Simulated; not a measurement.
## N_i (void) (0) in a 108-atom cell of SiC (P6_3mc)

Wanted: the geometry of N_i (void) at charge 0 in SiC (P6_3mc), and the states that it brings. We take a cell of 108 host atoms with 1 N put in.

Program: an electronic-structure code. Level of theory: plane-wave PAW DFT, r2SCAN; relaxation and single points of a defect supercell. Results are calculated unless marked as measured.

### 1. Set-up

The cell holds 109 atoms: 54 Si, 54 C and 1 N. Its edges and angles: a = 9.236 Å, b = 9.236 Å, c = 15.108 Å, α = 90.0°, β = 90.0°, γ = 120.0°. It derives from SiC (space group P6_3mc). Nearest the centre at fractional (0.111, 0.222, 0.437): N109 at 0.00 Å, Si5 at 2.01 Å, Si53 at 2.01 Å, Si17 at 2.01 Å, C8 at 2.01 Å, C56 at 2.01 Å, C20 at 2.01 Å, Si74 at 2.37 Å.

Screening for the image-charge correction: ε∞ = (7.09, 7.09, 7.35), ε0 = (10.43, 10.43, 10.95), computed on the host (DFPT, PBEsol, on the r2SCAN cell), and a cell off the functional's own equilibrium shifts the ionic part.

The cell's shortest repeat is 9.2 Å.

The total moment is held at 1 μB.

### 2. Relaxing the atoms, r2SCAN

Random displacements of about 0.05 Å break the site symmetry at the start, so that the relaxation can reach a distorted minimum if there is one. Forces are taken at one point at (¼, ¼, ¼). The electron count is odd, so at least one spin is unpaired; this run locks the moment at 1 μB.

File q0_M1.relax/input.yaml:

```yaml
crystal:
  lattice:
    - [9.23599493, 0.0, 0.0]
    - [-4.61799746, 7.99860624, 0.0]
    - [0.0, 0.0, 15.1078644]
  atoms:
    - { symbol: Si, position: [0.11111111, 0.22222222, 0.8329854] }
    - { symbol: Si, position: [0.22222222, 0.11111111, 0.3329854] }
    - { symbol: Si, position: [0.22222222, 0.11111111, 0.66650102] }
    - { symbol: Si, position: [0.11111111, 0.22222222, 0.16650102] }
    - { symbol: Si, position: [0.0, 0.0, 0.49972248] }
    - { symbol: Si, position: [0.0, 0.0, 0.99972248] }
    - { symbol: C, position: [0.0, 0.0, 0.87436694] }
    - { symbol: C, position: [0.0, 0.0, 0.37436694] }
    - { symbol: C, position: [0.11111111, 0.22222222, 0.70799668] }
    - { symbol: C, position: [0.22222222, 0.11111111, 0.20799668] }
    - { symbol: C, position: [0.22222222, 0.11111111, 0.54152848] }
    - { symbol: C, position: [0.11111111, 0.22222222, 0.04152848] }
    - { symbol: Si, position: [0.11111111, 0.55555556, 0.8329854] }
    - { symbol: Si, position: [0.22222222, 0.44444444, 0.3329854] }
    - { symbol: Si, position: [0.22222222, 0.44444444, 0.66650102] }
    - { symbol: Si, position: [0.11111111, 0.55555556, 0.16650102] }
    - { symbol: Si, position: [0.0, 0.33333333, 0.49972248] }
    - { symbol: Si, position: [0.0, 0.33333333, 0.99972248] }
    - { symbol: C, position: [0.0, 0.33333333, 0.87436694] }
    - { symbol: C, position: [0.0, 0.33333333, 0.37436694] }
    - { symbol: C, position: [0.11111111, 0.55555556, 0.70799668] }
    - { symbol: C, position: [0.22222222, 0.44444444, 0.20799668] }
    - { symbol: C, position: [0.22222222, 0.44444444, 0.54152848] }
    - { symbol: C, position: [0.11111111, 0.55555556, 0.04152848] }
    - { symbol: Si, position: [0.11111111, 0.88888889, 0.8329854] }
    - { symbol: Si, position: [0.22222222, 0.77777778, 0.3329854] }
    - { symbol: Si, position: [0.22222222, 0.77777778, 0.66650102] }
    - { symbol: Si, position: [0.11111111, 0.88888889, 0.16650102] }
    - { symbol: Si, position: [0.0, 0.66666667, 0.49972248] }
    - { symbol: Si, position: [0.0, 0.66666667, 0.99972248] }
    - { symbol: C, position: [0.0, 0.66666667, 0.87436694] }
    - { symbol: C, position: [0.0, 0.66666667, 0.37436694] }
    - { symbol: C, position: [0.11111111, 0.88888889, 0.70799668] }
    - { symbol: C, position: [0.22222222, 0.77777778, 0.20799668] }
    - { symbol: C, position: [0.22222222, 0.77777778, 0.54152848] }
    - { symbol: C, position: [0.11111111, 0.88888889, 0.04152848] }
    - { symbol: Si, position: [0.44444444, 0.22222222, 0.8329854] }
    - { symbol: Si, position: [0.55555556, 0.11111111, 0.3329854] }
    - { symbol: Si, position: [0.55555556, 0.11111111, 0.66650102] }
    - { symbol: Si, position: [0.44444444, 0.22222222, 0.16650102] }
    - { symbol: Si, position: [0.33333333, 0.0, 0.49972248] }
    - { symbol: Si, position: [0.33333333, 0.0, 0.99972248] }
    - { symbol: C, position: [0.33333333, 0.0, 0.87436694] }
    - { symbol: C, position: [0.33333333, 0.0, 0.37436694] }
    - { symbol: C, position: [0.44444444, 0.22222222, 0.70799668] }
    - { symbol: C, position: [0.55555556, 0.11111111, 0.20799668] }
    - { symbol: C, position: [0.55555556, 0.11111111, 0.54152848] }
    - { symbol: C, position: [0.44444444, 0.22222222, 0.04152848] }
    - { symbol: Si, position: [0.44444444, 0.55555556, 0.8329854] }
    - { symbol: Si, position: [0.55555556, 0.44444444, 0.3329854] }
    - { symbol: Si, position: [0.55555556, 0.44444444, 0.66650102] }
    - { symbol: Si, position: [0.44444444, 0.55555556, 0.16650102] }
    - { symbol: Si, position: [0.33333333, 0.33333333, 0.49972248] }
    - { symbol: Si, position: [0.33333333, 0.33333333, 0.99972248] }
    - { symbol: C, position: [0.33333333, 0.33333333, 0.87436694] }
    - { symbol: C, position: [0.33333333, 0.33333333, 0.37436694] }
    - { symbol: C, position: [0.44444444, 0.55555556, 0.70799668] }
    - { symbol: C, position: [0.55555556, 0.44444444, 0.20799668] }
    - { symbol: C, position: [0.55555556, 0.44444444, 0.54152848] }
    - { symbol: C, position: [0.44444444, 0.55555556, 0.04152848] }
[... 34 lines left out ...]
    - { symbol: C, position: [0.88888889, 0.44444444, 0.54152848] }
    - { symbol: C, position: [0.77777778, 0.55555556, 0.04152848] }
    - { symbol: Si, position: [0.77777778, 0.88888889, 0.8329854] }
    - { symbol: Si, position: [0.88888889, 0.77777778, 0.3329854] }
    - { symbol: Si, position: [0.88888889, 0.77777778, 0.66650102] }
    - { symbol: Si, position: [0.77777778, 0.88888889, 0.16650102] }
    - { symbol: Si, position: [0.66666667, 0.66666667, 0.49972248] }
    - { symbol: Si, position: [0.66666667, 0.66666667, 0.99972248] }
    - { symbol: C, position: [0.66666667, 0.66666667, 0.87436694] }
    - { symbol: C, position: [0.66666667, 0.66666667, 0.37436694] }
    - { symbol: C, position: [0.77777778, 0.88888889, 0.70799668] }
    - { symbol: C, position: [0.88888889, 0.77777778, 0.20799668] }
    - { symbol: C, position: [0.88888889, 0.77777778, 0.54152848] }
    - { symbol: C, position: [0.77777778, 0.88888889, 0.04152848] }
    - { symbol: "N", position: [0.111111, 0.222222, 0.437048] }
  host:
    repeats: [3, 3, 1]
    atoms:
      - { symbol: Si, position: [0.33333333, 0.66666667, 0.8329854] }
      - { symbol: Si, position: [0.66666667, 0.33333333, 0.3329854] }
      # ... 10 more atoms of the perfect host
basis:
  ecutwfc: 500
  xc_grid: 2
hamiltonian:
  xc: r2scan
  pseudopotentials: { kind: paw, paw: { folder: soft_1 } }
kpoints:
  mp_grid: { grid: [1, 1, 1], shift: [0.25, 0.25, 0.25] }
magnetization:
  spin_polarized: true
  initial_magnetization: 1
  spin_locking: { lock_magnetization: hard }
scf:
  occupations: { method: fixed }
  max_iter: 60
output:
  forces: true
  charged_corrections:
    epsilon: [7.09, 7.09, 7.35]
    static_epsilon: [10.43, 10.43, 10.95]
    defect_position: [0.111111, 0.222222, 0.437048]
relax:
  f_tol: 0.02
  max_steps: 80
  random_displacement: { amplitude: 0.05, seed: 1923 }
checkpoint:
  write: "../q0_M1.relax.run"
  compress: false
  write_wavefunctions: true
  write_every: 100000
```

On the command line:

```bash
> dft run input.yaml --threads 4 --pin off --max-ram 15073MiB --backend cpu --events-out ev --progress --plain --runs-dir out
```

Numbers of over 12 decimals in the logs are rounded to 6 here.

What it wrote:

```text
[... repeated set-up lines and file paths are left out, and long positions are rounded to six places ...]
Warning: This run holds its total moment fixed (magnetization.spin_locking.lock_magnetization: hard) and mixes its density by anderson or broyden (scf.mixing.algorithm, typed or taken by auto). [...]
Engine: dft, aarch64-unknown-linux-gnu
Pseudopotentials: kind: paw
Pseudopotential: Si, paw, valence charge 4, recommended cutoff 500 eV (meta_gga), soft_1/Si.paw
Pseudopotential: C, paw, valence charge 4, recommended cutoff 500 eV (meta_gga), soft_1/C.paw
Pseudopotential: N, paw, valence charge 5, recommended cutoff 500 eV (meta_gga), soft_1/N.paw
Functional definition: r2SCAN
  parameter k0 = 0.174
  parameter k1 = 0.065
  parameter a1 = 4.9479
  exchange = r2scan_x(k0 = k0, k1 = k1, a1 = a1)
  correlation = r2scan_c
Crystal: 109 atoms, lattice volume = 1116.095 Å³
Basis set: ecut = 500 eV, 28399 PW (Γ), exchange–correlation on 144×144×240 points (8 copies of the dense FFT grid, shifted against one another)
Bands: 328, of which v1, the nominal top of the filled ones, is band 219 counted from 1 (218 counted from 0)
Symmetry: 1 space group operations
k-points: 1
Non-local potential: Si, projectors of the file, l = 0: 2, l = 1: 2, l = 2: 1
Non-local potential: C, projectors of the file, l = 0: 2, l = 1: 2, l = 2: 1
Non-local potential: N, projectors of the file, l = 0: 2, l = 1: 2, l = 2: 1
PAW form: soft (Blöchl's): semilocal exchange-correlation on the pseudo side does not see the compensation charge
PAW frozen core: Si, regenerated for the run's functional (the file was generated under x = pbe(κ = 0.804, μ = 0.219515), c = pbe(β = 0.066725))
PAW frozen core: C, regenerated for the run's functional (the file was generated under x = pbe(κ = 0.804, μ = 0.219515), c = pbe(β = 0.066725))
PAW frozen core: N, regenerated for the run's functional (the file was generated under x = pbe(κ = 0.804, μ = 0.219515), c = pbe(β = 0.066725))
PAW one-centre angular grid: Si, 302 points (default); XC on 160 Gauss nodes
PAW one-centre angular grid: C, 302 points (default); XC on 219 of its mesh's 2255 points in the sphere
PAW one-centre angular grid: N, 302 points (default); XC on 160 Gauss nodes
Initial density: superposition of atomic densities (chi_scale 0.1, normalization cell, long waves kept (reshape's long-wave potential 0.40 eV rms))
Starting moments: Σ|m| = 1 μB on 109 of 109 sites
Initial wavefunctions: pseudopotential atomic-orbital guess
Functional: x = r2scan, c = r2scan; τ floored in thin density (d = 2e-4 eV/Å³)
SCF iter   1: F=—  HF=-48581.710053 eV  |F-HF|=—  |Δ(HF+E_count)|=         —  Δρ=7.30e-2 (↑7.21e-2 ↓7.30e-2)  dr2=2.96e2  dr2_τ=7.52e0  dr2_m=1.69e-1  M=1.000 μB ∫|m|=1.005 μB  β_m=1.20  ethr=3.10e-3  ⟨swp⟩=5.0  Hψ=2242  notcnv=0  defer=210
preconditioner: auto → Resta (q_TF=auto, 2.334 Å⁻¹)  ε∞=3.9  [insulator: Δε(μ)=0.200 eV  Ē_g=13.705 eV  n_scr=244 (ndim 8)  ℏωp=23.2 eV  f_vac=0.000  ε∞_Penn≈3.9]
spin=Collinear: Resta preconditioning applied to the charge; magnetization (m = ρ↑ − ρ↓) channel mixes plain (no charge-response kernel on spin).
SCF iter   2: F=—  HF=-48524.183597 eV  |F-HF|=—  |Δ(HF+E_count)|=    5.75e1  Δρ=4.22e-2 (↑4.22e-2 ↓4.20e-2)  dr2=9.44e1  dr2_τ=4.35e-1  dr2_m=6.48e-2  M=1.000 μB ∫|m|=1.230 μB  β_m=1.20  ethr=3.10e-3  ⟨swp⟩=3.0  Hψ=1129  notcnv=0  defer=214  κ⁻¹=1.0e0(r=1)
SCF iter   3: F=—  HF=-48506.738967 eV  |F-HF|=—  |Δ(HF+E_count)|=    1.74e1  Δρ=1.66e-2 (↑1.65e-2 ↓1.66e-2)  dr2=9.00e0  dr2_τ=6.40e-2  dr2_m=2.42e-2  M=1.000 μB ∫|m|=1.784 μB  β_m=1.20  ethr=3.10e-3  ⟨swp⟩=3.0  Hψ=1127  notcnv=0  defer=214  κ⁻¹=7.9e-2(r=2)
SCF iter   4: F=—  HF=-48507.535475 eV  |F-HF|=—  |Δ(HF+E_count)|=   7.97e-1  Δρ=1.07e-2 (↑1.07e-2 ↓1.07e-2)  dr2=2.93e0  dr2_τ=1.66e-2  dr2_m=2.63e-3  M=1.000 μB ∫|m|=1.923 μB  β_m=1.20  ethr=2.06e-3  ⟨swp⟩=2.5  Hψ=1115  notcnv=0  defer=214  κ⁻¹=4.7e-3(r=3)
SCF iter   5: F=—  HF=-48508.127108 eV  |F-HF|=—  |Δ(HF+E_count)|=   5.92e-1  Δρ=2.63e-3 (↑2.63e-3 ↓2.50e-3)  dr2=2.05e-1  dr2_τ=2.88e-3  dr2_m=3.09e-3  M=1.000 μB ∫|m|=1.903 μB  β_m=1.20  ethr=6.69e-4  ⟨swp⟩=2.5  Hψ=894  notcnv=0  defer=214  κ⁻¹=7.3e-4(r=4)
SCF iter   6: F=—  HF=-48508.156704 eV  |F-HF|=—  |Δ(HF+E_count)|=   2.96e-2  Δρ=9.27e-4 (↑9.27e-4 ↓8.84e-4)  dr2=3.06e-2  dr2_τ=2.51e-4  dr2_m=3.61e-4  M=1.000 μB ∫|m|=1.898 μB  β_m=1.20  ethr=4.69e-5  ⟨swp⟩=3.0  Hψ=894  notcnv=0  defer=215  κ⁻¹=2.1e-4(r=5)
SCF iter   7: F=—  HF=-48508.164389 eV  |F-HF|=—  |Δ(HF+E_count)|=   7.68e-3  Δρ=5.29e-4 (↑5.08e-4 ↓5.29e-4)  dr2=5.83e-3  dr2_τ=6.03e-5  dr2_m=2.88e-4  M=1.000 μB ∫|m|=1.916 μB  β_m=1.20  ethr=7.00e-6  ⟨swp⟩=3.0  Hψ=894  notcnv=0  defer=215  κ⁻¹=1.6e-5(r=6)
SCF iter   8: F=—  HF=-48508.167528 eV  |F-HF|=—  |Δ(HF+E_count)|=   3.14e-3  Δρ=3.43e-4 (↑3.16e-4 ↓3.43e-4)  dr2=2.03e-3  dr2_τ=2.04e-5  dr2_m=2.41e-4  M=1.000 μB ∫|m|=1.934 μB  β_m=1.20  ethr=1.33e-6  ⟨swp⟩=3.0  Hψ=1103  notcnv=0  defer=215  κ⁻¹=4.8e-6(r=7)
SCF iter   9: F=—  HF=-48508.170810 eV  |F-HF|=—  |Δ(HF+E_count)|=   3.28e-3  Δρ=2.37e-4 (↑1.85e-4 ↓2.37e-4)  dr2=4.46e-4  dr2_τ=7.85e-6  dr2_m=2.47e-4  M=1.000 μB ∫|m|=1.959 μB  β_m=1.20  ethr=4.64e-7  ⟨swp⟩=3.0  Hψ=1145  notcnv=0  defer=215  κ⁻¹=1.4e-6(r=8)
[...]
relax step  13: F+E_penalty+E_count = -48516.32621548 eV  Δ(F+E_penalty+E_count) = +4.793e-2 eV  max|allowed force component| = 1.256e0 eV/Å  Δτ_max = 0.1879 Å  (8 SCF iters, dr2 threshold 1.00e-4 eV, rejected (line search))
relax step  14: F+E_penalty+E_count = -48516.48669969 eV  Δ(F+E_penalty+E_count) = -1.126e-1 eV  max|allowed force component| = 2.201e-1 eV/Å  Δτ_max = 0.0625 Å  (11 SCF iters, accepted)
relax step  15: F+E_penalty+E_count = -48516.48902406 eV  Δ(F+E_penalty+E_count) = -2.324e-3 eV  max|allowed force component| = 7.279e-2 eV/Å  Δτ_max = 0.0264 Å  (7 SCF iters, dr2 threshold 3.03e-6 eV, accepted)
relax step  16: F+E_penalty+E_count = -48516.49000917 eV  Δ(F+E_penalty+E_count) = -9.851e-4 eV  max|allowed force component| = 2.489e-2 eV/Å  Δτ_max = 0.0063 Å  (8 SCF iters, accepted)
[...]
relax step  17: F+E_penalty+E_count = -48516.49010158 eV  Δ(F+E_penalty+E_count) = -9.241e-5 eV  max|allowed force component| = 5.295e-3 eV/Å  Δτ_max = 0.0022 Å  (6 SCF iters, accepted)
NSCF: frozen V_eff on 1 k-points
the band table was solved once a step of the walk had ended and its energy, with any forces and stress, was formed, with the checks that follow a solve (3355 applications of the Hamiltonian). They found nothing against the state; [...]
iter 1 solved again at ethr=1.76e-11 eV; its pass at ethr=3.10e-3 eV (dr2=7.69e-8 eV) is discarded
SCF iter   1: F=—  HF=-48516.490102 eV  |F-HF|=—  |Δ(HF+E_count)|=         —  Δρ=1.73e-6 (↑1.71e-6 ↓1.73e-6)  dr2=7.68e-8  dr2_τ=5.61e-10  dr2_m=6.20e-10  M=1.000 μB ∫|m|=1.157 μB  β_m=1.20  ethr=1.76e-11  ⟨swp⟩=1.0  Hψ=1826  notcnv=0
SCF iter   2: F=-48516.490102 eV  HF=-48516.490102 eV  |F-HF|=1.99e-8  |Δ(HF+E_count)|=   1.66e-8  Δρ=1.26e-6 (↑1.26e-6 ↓1.26e-6)  dr2=3.90e-8  dr2_τ=2.55e-10  dr2_m=2.43e-11  M=1.000 μB ∫|m|=1.157 μB  ethr=1.76e-11  ⟨swp⟩=3.0  Hψ=1430  notcnv=0
SCF 18 converged in 2 iterations: F = -48516.490102 eV  dr2 = 3.90e-8
NSCF: frozen V_eff on 1 k-points
the band table was solved once a step of the walk had ended and its energy, with any forces and stress, was formed, with the checks that follow a solve (2130 applications of the Hamiltonian). They found nothing against the state; [...]
SCF converged after 2 iterations
Stability not checked: this state was not tested for a lower state beside it, because the mixer in use, unlike msr1, does not test its closes by its own steps (another_mixer; see scf.mixing.algorithm and scf.lower_state_search)
Magnetization: 1.0000 μB (219.0000 up, 218.0000 down)
Absolute magnetization: 1.1598 μB (∫|ρ↑−ρ↓|, with the PAW one-centre terms)
Spin contamination: 0.0069 ħ² per cell (⟨S²⟩ above its minimum at these occupations)
Per-site moments (μB) at R_I (Å): [(-0.000123665, 0.773936), (-7.960395086681423e-5, 0.782856), (-0.00252759, 0.734115), [... 106 left out ...]
Free energy (F): -48516.490102 eV
Harris-Foulkes:  -48516.490102 eV  (|F-HF|=1.99e-8)
Internal energy: -48516.490102 eV  (E = F + TS)
E sigma→0 (E₀):  -48516.490102 eV
Fermi energy:    10.252328 (↑ 10.252328, ↓ 10.138530) eV
--- Per-component energies (eV) ---
  E_band       = 1392.419868
  E_kinetic    = 7366.699055
  E_local      = -5428.770731  (includes V_loc(G=0)·N_el)
  E_nonlocal   = 2419.296577
  E_hartree    = 1859.248569
  E_xc         = -5544.553877
  E_vxc        = -6456.261328  (∫ρ·V_xc dr)
  E_paw        = -33606.482511  (= ΣΔE_a)
  E_vpaw       = -528.414281  (= ΣTr[D̂ρ^β])
  E_aug_tail   = 0.000796  (compensation charges beyond the density's cutoff)
  E_vtau       = 301.372650  (kinetic-family band-sum trace: ∫τ·v_τ [+ j·A + Jᵃ·Aᵃ] dr)
  E_ewald      = -15576.433237
  E_core_change = -5.494742  (= ΣΔE_core)
  E_smearing   = -0.000000  (= −TS)
  E_closure    = 0.000000  (closes the sum)
  Σ components = -48516.490102   (vs F -48516.490102, Δ=0.00e0)
--- Forces (eV/Å), atoms counted from 1 ---
  atom   1  Si     0.00063997     0.00010410     0.00079223
  atom   2  Si    -0.00034049     0.00017893    -0.00220928
  [... 2 atoms left out ...]
  atom   5  Si    -0.00044378    -0.00465037    -0.00278481
  [... 2 atoms left out ...]
  atom   8  C      0.00403280    -0.00059365     0.00195499
  [... 5 atoms left out ...]
  atom  14  Si    -0.00041585     0.00024732    -0.00035183
  [... 2 atoms left out ...]
  atom  17  Si     0.00095626    -0.00035017    -0.00053481
  [... 2 atoms left out ...]
  atom  20  C      0.00445141    -0.00202394     0.00082507
  [... 32 atoms left out ...]
  atom  53  Si     0.00248239     0.00170347    -0.00291098
  [... 2 atoms left out ...]
  atom  56  C      0.00246965    -0.00234636     0.00179019
  [... 17 atoms left out ...]
  atom  74  Si    -0.00084362    -0.00016829    -0.00028949
  [... 34 atoms left out ...]
  atom 109  N      0.00117951    -0.00052157    -0.00156759
  max |Σ_I F_I| component: 1.56e-2 eV/Å
--- Band table (eV) ---
  k-point 0 ↑: bands = ["-9.4691", "-6.3586", "-6.0995", "-5.9402", [... 320 left out ...] "18.2131", "18.2381", "18.2874", "18.2982"]
  k-point 0 ↓: bands = ["-9.1798", "-6.3550", "-6.0939", "-5.9314", [... 320 left out ...] "18.2192", "18.2434", "18.2949", "18.3057"]
--- Relaxed structure (17 steps of the walk, 16 accepted, 0 SCFs on fresh bases) ---
  F+E_penalty+E_count = -48516.49010158 eV   max|allowed force component| = 5.295e-3 eV/Å
  atoms:
    - { symbol: Si, position: [0.111540, 0.221772, 0.833399] }
    - { symbol: Si, position: [0.218176, 0.115072, 0.337557] }
    [... 2 atoms left out ...]
    - { symbol: Si, position: [-0.019488, 0.002246, 0.489630] }
    [... 2 atoms left out ...]
    - { symbol: C, position: [-0.013396, -0.002208, 0.367094] }
    [... 5 atoms left out ...]
    - { symbol: Si, position: [0.219856, 0.450378, 0.329085] }
    [... 2 atoms left out ...]
    - { symbol: Si, position: [-0.003120, 0.336477, 0.498365] }
    [... 2 atoms left out ...]
    - { symbol: C, position: [-0.002362, 0.335667, 0.372758] }
    [... 32 atoms left out ...]
    - { symbol: Si, position: [0.331105, 0.352870, 0.489579] }
    [... 2 atoms left out ...]
    - { symbol: C, position: [0.335392, 0.346612, 0.367031] }
    [... 17 atoms left out ...]
    - { symbol: Si, position: [0.882955, 0.113433, 0.329090] }
    [... 34 atoms left out ...]
    - { symbol: N, position: [0.188410, 0.145019, 0.500517] }
```

Run time: 24 min. Hardware: 4 threads of Arm Neoverse V1, shared host; peak memory 5.3 GiB.

Relaxation path:

```
step  energy less that of the first step (eV)  largest force component (eV/Å)
   1                                   0.0000                          2.2253
   2                                  -2.9648                          2.0495
   3                                  -4.2646                          1.8350
   4                                  -4.6226                          0.8556
   5                                  -4.7287                          0.4316
   6                                  -5.2755                          2.9548
   7                                  -6.1957                          2.3826
   8                                  -6.6707                          1.5485
   9                                  -7.0296                          0.9961
  10                                  -7.4481                          1.9056
  11                                  -8.0056                          1.8222
  12                                  -8.1790                          1.2377
  13                                  -8.1310                          1.2560
  14                                  -8.2915                          0.2201
  15                                  -8.2938                          0.0728
  16                                  -8.2948                          0.0249
  17                                  -8.2949                          0.0053
```

Relaxation step 13 was tried and not accepted.

The atoms that moved most (Å, from the sites as typed, ahead of the random displacement, the mean shift of all atoms taken out):

```
atom      dx      dy      dz  length
N109   1.069  -0.617   0.955   1.560
 C11   0.388  -0.224   0.346   0.566
Si53  -0.112   0.157  -0.157   0.249
 Si5  -0.192   0.019  -0.156   0.248
 Si3   0.064  -0.038   0.197   0.211
Si41   0.165  -0.095   0.032   0.192
 C56  -0.044   0.107  -0.115   0.163
  C8  -0.115  -0.017  -0.114   0.163
```

The largest force component ends at 0.0053 eV/Å, within the tolerance of 0.02 eV/Å. The energy fell by 8.29 eV, counted from the randomly displaced start.

Neighbours of N109 at the end:

```
atom  distance (Å)
 C11         1.387
Si53         1.709
 Si5         1.709
 Si2         2.508
Si41         2.511
 C56         2.617
  C8         2.618
 C23         2.751
 C83         2.751
 Si3         2.779
```

Among the atoms that came to bonding distance: C11–N109 1.39 Å (from 2.38).

(Part 1 of 2 ends here.)

[Logs are printed without paths, hosts, clocks, repeated set-up lines and the standing remarks that a program may print on its own settings, such as how far it seeks lower states.]

[Hosts, paths, dates, database ids (printed as entryN), source tags and the programs' standing remarks are cut or masked in the printed files.]

[A defect's name tells the site on which it was built; relaxed atoms can leave that site.]

[For some hosts the program warned that the k-mesh of the response run may be too coarse for force constants and the static dielectric constant; such warnings are not shown here.]
